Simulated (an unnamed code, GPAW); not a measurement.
# Optical response of a layer of Sn2SeS (model structure)

Aim: how much light one layer of Sn2SeS (model structure) absorbs, and at which energies. The structure is a model built here, which may or may not match a known phase. The cell is first relaxed with the unnamed code.

Method: DFT, PBE, plane-wave PAW (GPAW data sets), scalar-relativistic, RPA, optical limit, in GPAW 26.7.0.

### 1. The starting structure

The cell holds 4 atoms: 2 Sn, 1 Se and 1 S. Its edges and angles: a = 4.454 Å, b = 4.097 Å, c = 29.813 Å, α = 90.0°, β = 90.0°, γ = 90.0°. The S of the upper face replaced by Se in a single layer of SnS. Vacuum lies along c. The height across the vacuum is the one that the program set for its solve, not the one typed.

### 2. Relaxation

The structure was built or cut out here, so it is relaxed before any spectrum is computed.

This step: DFT, PBE, plane-wave PAW, default files, scalar-relativistic, relaxation (unnamed code).

Input file input.yaml:

```yaml
crystal:
  lattice:
    - [4.45389549, 0.0, 0.0]
    - [0.0, 4.09729611, 0.0]
    - [0.0, 0.0, 18.92544]
  atoms:
    - { symbol: Sn, position: [0.0, 0.0, 0.57942667] }
    - { symbol: Sn, position: [0.5, 0.5, 0.42057333] }
    - { symbol: Se, position: [0.5991, 0.5, 0.56130328] }
    - { symbol: S, position: [0.0991, 0.0, 0.43869672] }
  periodic: [true, true, false]
kpoints:
  mp_grid: { grid: [5, 6, 1] }
scf:
  occupations: { method: fermi_dirac, width: 0.05 }
hamiltonian:
  xc: pbe
output:
  forces: true
  stress: true
relax:
  f_tol: 0.02
  max_steps: 50
  cell: {}
```

Command:

```sh
$ dft run input.yaml --threads 1 --pin off --max-ram 4096MiB --backend cpu --events-out ev --progress --plain --runs-dir out
```

Numbers of over 12 decimals in the logs are rounded to 6 here.

The program printed:

```text
Warning: crystal.periodic: the lattice vector that does not repeat stood 0.000° off the slab's normal, 18.925 Å along it as the deck builds it. The run solves the slab on a vector along the normal, 29.813 Å long, with every atom where it was (on the deck's vector they left 15.92 Å outside them, and the widest stretch free of ions among them is 2.32 Å). A fractional position that the run reports is one of the run's ce [...]
crystal.periodic: the lattice vector that does not repeat stood 0.000° off the slab's normal, 18.925 Å along it as the deck builds it. The run solves the slab on a vector along the normal, 29.813 Å long, with every atom where it was (on the deck's vector they left 15.92 Å outside them, and the widest stretch free of ions among them is 2.32 Å). A fractional position that the run reports is one of the run's cell, which [...]
Engine: dft, aarch64-unknown-linux-gnu
Pseudopotentials: kind: paw
Pseudopotential: Sn, paw, valence charge 14, recommended cutoff 420 eV (normal), Sn.paw
Pseudopotential: Se, paw, valence charge 16, recommended cutoff 420 eV (normal), Se.paw
Pseudopotential: S, paw, valence charge 6, recommended cutoff 420 eV (normal), S.paw
Functional definition: PBE
  parameter kappa = 0.804
  parameter beta = 0.066725
  exchange = pbe_x(kappa = kappa, mu = beta*pi^2/3)
  correlation = pbe_c(beta = beta)
Crystal: 4 atoms, lattice volume = 544.051 Å³
Basis set: ecut = 420 eV, 10665 PW (Γ), exchange–correlation on 60×60×400 points (8 copies of the dense FFT grid, shifted against one another)
Bands: 30, of which v1, the nominal top of the filled ones, is band 25 counted from 1 (24 counted from 0)
Symmetry: 2 space group operations
Space group: Pm (ITA 6), of the structure as read, at distance tolerance 8.2e-5 Å
k-points: 12 of 30 (time reversal used)
Non-local potential: Sn, projectors of the file, l = 0: 2, l = 1: 2, l = 2: 2, l = 3: 2
Non-local potential: Se, projectors of the file, l = 0: 2, l = 1: 2, l = 2: 3, l = 3: 1
Non-local potential: S, projectors of the file, l = 0: 2, l = 1: 2, l = 2: 2
PAW form: soft (Blöchl's): semilocal exchange-correlation on the pseudo side does not see the compensation charge
PAW one-centre angular grid: Sn, 590 points (default); XC on 64 Gauss nodes
PAW one-centre angular grid: Se, 590 points (default); XC on 64 Gauss nodes
PAW one-centre angular grid: S, 110 points (default); XC on 64 Gauss nodes
Initial density: superposition of atomic densities (neutral atoms: chi_scale 0, normalization atom), corrected by the library's trained network
Initial wavefunctions: pseudopotential atomic-orbital guess
Functional: x = pbe(κ = 0.804, μ = 0.219515), c = pbe(β = 0.066725)
SCF iter   1: F=—  HF=-18421.079170 eV  |F-HF|=—  |Δ(HF+E_count)|=         —  Δρ=9.37e-4  dr2=1.79e-2  ethr=1.77e-3  ⟨swp⟩=11.2  Hψ=2170  notcnv=0
preconditioner: auto → Resta (q_TF=auto, 1.833 Å⁻¹)  ε∞=1.8  [insulator: Δε(μ)=1.437 eV  Ē_g=8.127 eV  σ=0.050 eV  W_gap=1.00  n_scr=56 (ndim 8)  ℏωp=7.1 eV  f_vac=0.760  D(μ)=0.00/eV (n_scr^D=0)  ε∞_Penn≈1.8  vacuum switching on, ρ_ref=4.8e-3 e/Å³]
SCF iter   2: F=—  HF=-18421.076748 eV  |F-HF|=—  |Δ(HF+E_count)|=   2.42e-3  Δρ=6.94e-4  dr2=2.20e-2  ethr=3.58e-5  ⟨swp⟩=3.4  Hψ=887  notcnv=0  defer=2
SCF iter   3: F=—  HF=-18421.074493 eV  |F-HF|=—  |Δ(HF+E_count)|=   2.26e-3  Δρ=3.02e-4  dr2=2.57e-3  ethr=3.58e-5  ⟨swp⟩=2.2  Hψ=471  notcnv=0  defer=2
SCF iter   4: F=—  HF=-18421.074448 eV  |F-HF|=—  |Δ(HF+E_count)|=   4.43e-5  Δρ=1.56e-4  dr2=1.83e-4  ethr=5.14e-6  ⟨swp⟩=2.9  Hψ=501  notcnv=0  defer=2
SCF iter   5: F=—  HF=-18421.074561 eV  |F-HF|=—  |Δ(HF+E_count)|=   1.13e-4  Δρ=5.89e-5  dr2=2.56e-5  ethr=3.66e-7  ⟨swp⟩=2.8  Hψ=650  notcnv=0  defer=2
SCF iter   6: F=—  HF=-18421.074595 eV  |F-HF|=—  |Δ(HF+E_count)|=   3.42e-5  Δρ=2.01e-5  dr2=3.13e-6  ethr=5.12e-8  ⟨swp⟩=2.8  Hψ=619  notcnv=0  defer=2
SCF iter   7: F=—  HF=-18421.074597 eV  |F-HF|=—  |Δ(HF+E_count)|=   1.59e-6  Δρ=5.39e-6  dr2=1.66e-7  ethr=6.27e-9  ⟨swp⟩=3.6  Hψ=697  notcnv=0  defer=2
SCF iter   8: F=-18421.074597 eV  HF=-18421.074597 eV  |F-HF|=3.52e-8  |Δ(HF+E_count)|=   3.62e-7  Δρ=1.90e-6  dr2=2.69e-8  ethr=2.00e-10  ⟨swp⟩=6.8  Hψ=1550  notcnv=0
SCF 1 converged in 8 iterations: F = -18421.074597 eV  dr2 = 2.69e-8
  greatest PAW one-centre occupation: 1.000 electrons in one spin orbital (limit 2), on the Se atom at site 2 (counted from 0), in its partial waves of l = 2
relax step   1: F+E_penalty+E_count = -18421.07459732 eV  Δ(F+E_penalty+E_count) = +0.000e0 eV  max|allowed force component| = 5.027e-1 eV/Å  Δτ_max = 0.0000 Å  P = +0.625 N/m  Ω = 544.051 Å³  fix = [c, alpha, beta]  reactions: c +0.000 N/m; beta +0.000 N/m/rad  (8 SCF iters, dr2 threshold 1.00e-7 eV, accepted)
Crystal: 4 atoms, lattice volume = 549.001 Å³
Basis set: ecut = 420 eV, 10753 PW (Γ), exchange–correlation on 60×60×400 points (8 copies of the dense FFT grid, shifted against one another)
Initial density: handed on by an earlier stage of this run
Initial wavefunctions: those handed on with the density
iter 1 solved again at ethr=2.52e-4 eV; its pass at ethr=3.10e-3 eV (dr2=1.26e-1 eV) is discarded
SCF iter   1: F=—  HF=-18421.137020 eV  |F-HF|=—  |Δ(HF+E_count)|=         —  Δρ=2.16e-3  dr2=1.24e-1  ethr=2.52e-4  ⟨swp⟩=2.4  Hψ=2504  notcnv=0
preconditioner: auto → Resta (q_TF=auto, 1.830 Å⁻¹)  ε∞=1.8  [insulator: Δε(μ)=1.176 eV  Ē_g=8.148 eV  σ=0.050 eV  W_gap=1.00  n_scr=56 (ndim 8)  ℏωp=7.1 eV  f_vac=0.765  D(μ)=0.00/eV (n_scr^D=0)  ε∞_Penn≈1.8  vacuum switching on, ρ_ref=4.8e-3 e/Å³]
SCF iter   2: F=—  HF=-18421.149337 eV  |F-HF|=—  |Δ(HF+E_count)|=   1.23e-2  Δρ=2.20e-3  dr2=2.50e-1  ethr=2.49e-4  ⟨swp⟩=5.2  Hψ=701  notcnv=0
SCF iter   3: F=—  HF=-18421.122097 eV  |F-HF|=—  |Δ(HF+E_count)|=   2.72e-2  Δρ=1.08e-3  dr2=6.03e-3  ethr=2.49e-4  ⟨swp⟩=3.8  Hψ=632  notcnv=0  defer=2
SCF iter   4: F=—  HF=-18421.121656 eV  |F-HF|=—  |Δ(HF+E_count)|=   4.40e-4  Δρ=1.81e-4  dr2=3.90e-4  ethr=1.21e-5  ⟨swp⟩=3.6  Hψ=682  notcnv=0  defer=2
SCF iter   5: F=—  HF=-18421.121679 eV  |F-HF|=—  |Δ(HF+E_count)|=   2.23e-5  Δρ=6.92e-5  dr2=3.19e-5  ethr=7.81e-7  ⟨swp⟩=3.5  Hψ=677  notcnv=0  defer=2
SCF iter   6: F=—  HF=-18421.121689 eV  |F-HF|=—  |Δ(HF+E_count)|=   1.08e-5  Δρ=2.16e-5  dr2=3.91e-6  ethr=6.38e-8  ⟨swp⟩=2.7  Hψ=627  notcnv=0  defer=2
SCF iter   7: F=-18421.121690 eV  HF=-18421.121690 eV  |F-HF|=5.68e-8  |Δ(HF+E_count)|=   2.43e-7  Δρ=7.70e-6  dr2=3.81e-7  ethr=8.00e-10  ⟨swp⟩=5.4  Hψ=1939  notcnv=0
SCF 2 converged in 7 iterations: F = -18421.121690 eV  dr2 = 3.81e-7
relax step   2: F+E_penalty+E_count = -18421.12168973 eV  Δ(F+E_penalty+E_count) = -4.709e-2 eV  max|allowed force component| = 3.372e-1 eV/Å  Δτ_max = 0.1531 Å  P = +0.272 N/m  Ω = 549.001 Å³  energy of the carried Pulay correction = -1.564e-4 eV  fix = [c, alpha, beta]  reactions: c +0.000 N/m; beta +0.000 N/m/rad  (7 SCF iters, dr2 threshold 4.00e-7 eV, accepted)
Crystal: 4 atoms, lattice volume = 551.489 Å³
Basis set: ecut = 420 eV, 10817 PW (Γ), exchange–correlation on 60×60×400 points (8 copies of the dense FFT grid, shifted against one another)
iter 1 solved again at ethr=8.65e-5 eV; its pass at ethr=3.10e-3 eV (dr2=4.33e-2 eV) is discarded
SCF iter   1: F=—  HF=-18421.147555 eV  |F-HF|=—  |Δ(HF+E_count)|=         —  Δρ=1.52e-3  dr2=4.31e-2  ethr=8.65e-5  ⟨swp⟩=2.4  Hψ=2241  notcnv=0
preconditioner: auto → Resta (q_TF=auto, 1.829 Å⁻¹)  ε∞=1.8  [insulator: Δε(μ)=1.213 eV  Ē_g=8.134 eV  σ=0.050 eV  W_gap=1.00  n_scr=56 (ndim 8)  ℏωp=7.1 eV  f_vac=0.765  D(μ)=0.00/eV (n_scr^D=0)  ε∞_Penn≈1.8  vacuum switching on, ρ_ref=4.8e-3 e/Å³]
SCF iter   2: F=—  HF=-18421.147394 eV  |F-HF|=—  |Δ(HF+E_count)|=   1.61e-4  Δρ=1.20e-3  dr2=6.38e-2  ethr=8.62e-5  ⟨swp⟩=4.3  Hψ=594  notcnv=0
SCF iter   3: F=—  HF=-18421.140843 eV  |F-HF|=—  |Δ(HF+E_count)|=   6.55e-3  Δρ=6.96e-4  dr2=5.52e-3  ethr=8.62e-5  ⟨swp⟩=3.5  Hψ=579  notcnv=0
SCF iter   4: F=—  HF=-18421.139982 eV  |F-HF|=—  |Δ(HF+E_count)|=   8.61e-4  Δρ=2.28e-4  dr2=2.44e-4  ethr=1.10e-5  ⟨swp⟩=2.4  Hψ=537  notcnv=0  defer=1
SCF iter   5: F=—  HF=-18421.139963 eV  |F-HF|=—  |Δ(HF+E_count)|=   1.90e-5  Δρ=6.17e-5  dr2=2.03e-5  ethr=4.88e-7  ⟨swp⟩=3.4  Hψ=672  notcnv=0  defer=1
SCF iter   6: F=—  HF=-18421.139969 eV  |F-HF|=—  |Δ(HF+E_count)|=   5.80e-6  Δρ=1.81e-5  dr2=1.34e-6  ethr=4.06e-8  ⟨swp⟩=2.7  Hψ=639  notcnv=0  defer=1
SCF iter   7: F=-18421.139970 eV  HF=-18421.139970 eV  |F-HF|=5.84e-9  |Δ(HF+E_count)|=   8.42e-7  Δρ=4.45e-6  dr2=1.20e-7  ethr=8.00e-10  ⟨swp⟩=7.0  Hψ=1655  notcnv=0
SCF 3 converged in 7 iterations: F = -18421.139970 eV  dr2 = 1.20e-7
relax step   3: F+E_penalty+E_count = -18421.13996956 eV  Δ(F+E_penalty+E_count) = -1.828e-2 eV  max|allowed force component| = 1.292e-1 eV/Å  Δτ_max = 0.0955 Å  P = +0.151 N/m  Ω = 551.489 Å³  energy of the carried Pulay correction = -2.344e-4 eV  fix = [c, alpha, beta]  reactions: c +0.000 N/m; beta +0.000 N/m/rad  (7 SCF iters, dr2 threshold 4.00e-7 eV, accepted)
[...]
relax step   4: F+E_penalty+E_count = -18421.14563742 eV  Δ(F+E_penalty+E_count) = -5.668e-3 eV  max|allowed force component| = 3.930e-2 eV/Å  Δτ_max = 0.0422 Å  P = +0.046 N/m  Ω = 551.831 Å³  energy of the carried Pulay correction = -2.451e-4 eV  fix = [c, alpha, beta]  reactions: c -0.000 N/m; beta -0.000 N/m/rad  (6 SCF iters, dr2 threshold 4.00e-7 eV, accepted)
[...]
relax step   5: F+E_penalty+E_count = -18421.14658839 eV  Δ(F+E_penalty+E_count) = -9.510e-4 eV  max|allowed force component| = 1.962e-2 eV/Å  Δτ_max = 0.0126 Å  P = +0.046 N/m  Ω = 552.099 Å³  energy of the carried Pulay correction = -2.535e-4 eV  fix = [c, alpha, beta]  reactions: c -0.000 N/m; beta -0.000 N/m/rad  (6 SCF iters, dr2 threshold 9.65e-8 eV, accepted)
[...]
relax step   6: F+E_penalty+E_count = -18421.14717550 eV  Δ(F+E_penalty+E_count) = -5.871e-4 eV  max|allowed force component| = 1.700e-2 eV/Å  Δτ_max = 0.0140 Å  P = -0.005 N/m  Ω = 552.800 Å³  energy of the carried Pulay correction = -2.754e-4 eV  fix = [c, alpha, beta]  reactions: c +0.000 N/m; beta -0.000 N/m/rad  (7 SCF iters, dr2 threshold 1.90e-8 eV, accepted)
Initial wavefunctions: pseudopotential atomic-orbital guess (no wavefunctions were taken with the density)
iter 1 solved again at ethr=6.97e-7 eV; its pass at ethr=3.10e-3 eV (dr2=3.48e-4 eV) is discarded
SCF iter   1: F=—  HF=-18421.142553 eV  |F-HF|=—  |Δ(HF+E_count)|=         —  Δρ=1.03e-4  dr2=1.34e-6  ethr=6.97e-7  ⟨swp⟩=6.1  Hψ=3526  notcnv=0
preconditioner: auto → Resta (q_TF=auto, 1.828 Å⁻¹)  ε∞=1.8  [insulator: Δε(μ)=1.279 eV  Ē_g=8.129 eV  σ=0.050 eV  W_gap=1.00  n_scr=56 (ndim 8)  ℏωp=7.1 eV  f_vac=0.765  D(μ)=0.00/eV (n_scr^D=0)  ε∞_Penn≈1.8  vacuum switching on, ρ_ref=4.8e-3 e/Å³]
SCF iter   2: F=—  HF=-18421.145699 eV  |F-HF|=—  |Δ(HF+E_count)|=   3.15e-3  Δρ=5.16e-5  dr2=3.49e-7  ethr=2.68e-9  ⟨swp⟩=3.9  Hψ=873  notcnv=0
SCF iter   3: F=—  HF=-18421.147369 eV  |F-HF|=—  |Δ(HF+E_count)|=   1.67e-3  Δρ=6.62e-6  dr2=4.88e-7  ethr=6.97e-10  ⟨swp⟩=3.8  Hψ=666  notcnv=0
SCF iter   4: F=—  HF=-18421.147419 eV  |F-HF|=—  |Δ(HF+E_count)|=   5.01e-5  Δρ=3.14e-6  dr2=1.02e-7  ethr=6.97e-10  ⟨swp⟩=2.5  Hψ=441  notcnv=0
SCF iter   5: F=—  HF=-18421.147441 eV  |F-HF|=—  |Δ(HF+E_count)|=   2.13e-5  Δρ=9.06e-7  dr2=3.02e-9  ethr=2.04e-10  ⟨swp⟩=2.7  Hψ=464  notcnv=0
SCF iter   6: F=—  HF=-18421.147445 eV  |F-HF|=—  |Δ(HF+E_count)|=   4.08e-6  Δρ=2.02e-7  dr2=2.56e-10  ethr=6.05e-12  ⟨swp⟩=3.0  Hψ=620  notcnv=0
SCF iter   7: F=-18421.147445 eV  HF=-18421.147445 eV  |F-HF|=2.45e-8  |Δ(HF+E_count)|=   2.48e-7  Δρ=4.53e-8  dr2=2.32e-11  ethr=1.00e-12  ⟨swp⟩=7.8  Hψ=2443  notcnv=0
SCF 7 converged in 7 iterations: F = -18421.147445 eV  dr2 = 2.32e-11
relax step   7: F+E_penalty+E_count = -18421.14744499 eV  Δ(F+E_penalty+E_count) = -2.695e-4 eV  max|allowed force component| = 1.694e-2 eV/Å  Δτ_max = 0.0000 Å  P = -0.005 N/m  Ω = 552.800 Å³  fix = [c, alpha, beta]  reactions: c +0.000 N/m; beta -0.000 N/m/rad  stress off target by 4.57e-2 N/m on what of the cell is left free  SCF on the basis re-selected at this cell (its energy is not comparable with the rows above)  (7 SCF iters)
basis re-selected at this cell: Δ(F+E_penalty+E_count) = -2.695e-4 eV, ΔP = -0.000 N/m vs the last step (what re-selecting the basis moved, of the pressure what is left beyond the Pulay correction that the steps carried, after the strain that the cell walked since its last selection, with what the two solves' SCF thresholds leave and, on support functions, any second-order correction that the steps lacked; it is no m [...]
SCF converged after 7 iterations
Free energy (F): -18421.147445 eV
Harris-Foulkes:  -18421.147445 eV  (|F-HF|=2.45e-8)
Internal energy: -18421.147444 eV  (E = F + TS)
E sigma→0 (E₀):  -18421.147445 eV
Entropy (-TS):   -0.000001 eV (-0.000 meV/atom)
Fermi energy:    -3.858879 eV
--- Per-component energies (eV) ---
  E_band       = -1219.805425
  E_kinetic    = 593.891323
  E_local      = -76021.227225  (includes V_loc(G=0)·N_el)
  E_nonlocal   = -632.884734
  E_hartree    = 37851.882227
  E_xc         = -966.604077
  E_vxc        = -376.924917  (∫ρ·V_xc dr)
  E_paw        = -10778.005624  (= ΣΔE_a)
  E_vpaw       = -486.424623  (= ΣTr[D̂ρ^β])
  E_aug_tail   = -0.000587  (compensation charges beyond the density's cutoff)
  E_ewald      = 31531.801253
  E_smearing   = -0.000001  (= −TS)
  E_closure    = 0.000000  (closes the sum)
  Σ components = -18421.147445   (vs F -18421.147445, Δ=0.00e0)
--- Forces (eV/Å), atoms counted from 1 ---
  atom   1  Sn     0.01694166     0.00000000     0.00712030
  atom   2  Sn    -0.00100962     0.00000000    -0.00430928
  atom   3  Se    -0.01184376    -0.00000000    -0.00018136
  atom   4  S     -0.00408705    -0.00000000    -0.00262798
  max |Σ_I F_I| component: 1.68e-6 eV/Å
--- 2D stress c σ (N/m, compression-positive) ---
       -0.045726      -0.000000       0.000000
       -0.000000       0.036083       0.000000
        0.000000       0.000000      -0.000000
  P = ½ c Tr σ = -0.0048 N/m
--- Relaxed structure (6 steps of the walk, 6 accepted, 1 SCFs on fresh bases) ---
  F+E_penalty+E_count = -18421.14744499 eV   max|allowed force component| = 1.694e-2 eV/Å   (the final SCF, on the basis selected at the relaxed cell)
  cell:  # Å, volume = 552.8003 Å³
    - [4.458276, 0.0, 0]
    - [0.0, 4.159101, 0.0]
    - [0, 0.0, 29.812739]
  atoms:
    - { symbol: Sn, position: [0.025793, 0.0, 0.363615] }
    - { symbol: Sn, position: [0.490096, 0.500000, 0.269253] }
    - { symbol: Se, position: [0.587831, 0.500000, 0.359573] }
    - { symbol: S, position: [0.094480, 0.0, 0.277181] }
```

The job ended after 1.8 min (1 thread of Arm Neoverse V2, shared host; peak memory 0.62 GiB).

With the open boundary the program solves in a cell lengthened to 29.8 Å along the normal; volumes below are of that cell.

Step by step:

```csv
step,energy less that of the first step (eV),largest force component (eV/Å),volume (Å³)
1,0.0000,0.5027,544.05
2,-0.0471,0.3372,549.00
3,-0.0654,0.1292,551.49
4,-0.0710,0.0393,551.83
5,-0.0720,0.0196,552.10
6,-0.0726,0.0170,552.80
7*,-0.0728,0.0169,552.80
```

Relaxation steps marked * repeat the geometry before them on a plane-wave basis chosen anew for their cell, so energy and pressure can jump there.

Forces are held to the 2 operations that the run works with; a distortion that breaks them can't arise in this run.

```csv
cell as run,before,after,change
a (Å),4.454,4.458,+0.1 %
b (Å),4.097,4.159,+1.5 %
```

The atoms that moved most (Å, along periodic axes as changes of fractional coordinates times the final cell, across vacuum about the mean position):

```csv
atom,dx,dy,dz,length
Sn1,0.115,0.000,-0.126,0.170
Se3,-0.050,0.000,0.097,0.109
Sn2,-0.044,0.000,0.068,0.081
S4,-0.021,0.000,-0.039,0.044
```

The relaxed structure:

```cif
data_structure
_symmetry_space_group_name_H-M 'P 1'
_symmetry_Int_Tables_number 1
_cell_length_a 4.4583
_cell_length_b 4.1591
_cell_length_c 29.8127
_cell_angle_alpha 90.000
_cell_angle_beta 90.000
_cell_angle_gamma 90.000
_cell_volume 552.80
loop_
_atom_site_label
_atom_site_type_symbol
_atom_site_fract_x
_atom_site_fract_y
_atom_site_fract_z
_atom_site_occupancy
Sn1 Sn 0.02579 0.00000 0.36361 1
Sn2 Sn 0.49010 0.50000 0.26925 1
Se3 Se 0.58783 0.50000 0.35957 1
S4 S 0.09448 0.00000 0.27718 1
```

The relaxation ends with a largest force component of 0.017 eV/Å.

[end of part 1 of 2]

[Machine, clock and banner lines and Python warnings are left out of the logs.]

[Logs are printed without paths, hosts, clocks, repeated set-up lines and the standing remarks that a program may print on its own settings, such as how far it seeks lower states.]

[Hosts, paths, dates, database ids (printed as entryN), source tags and the programs' standing remarks are cut or masked in the printed files.]
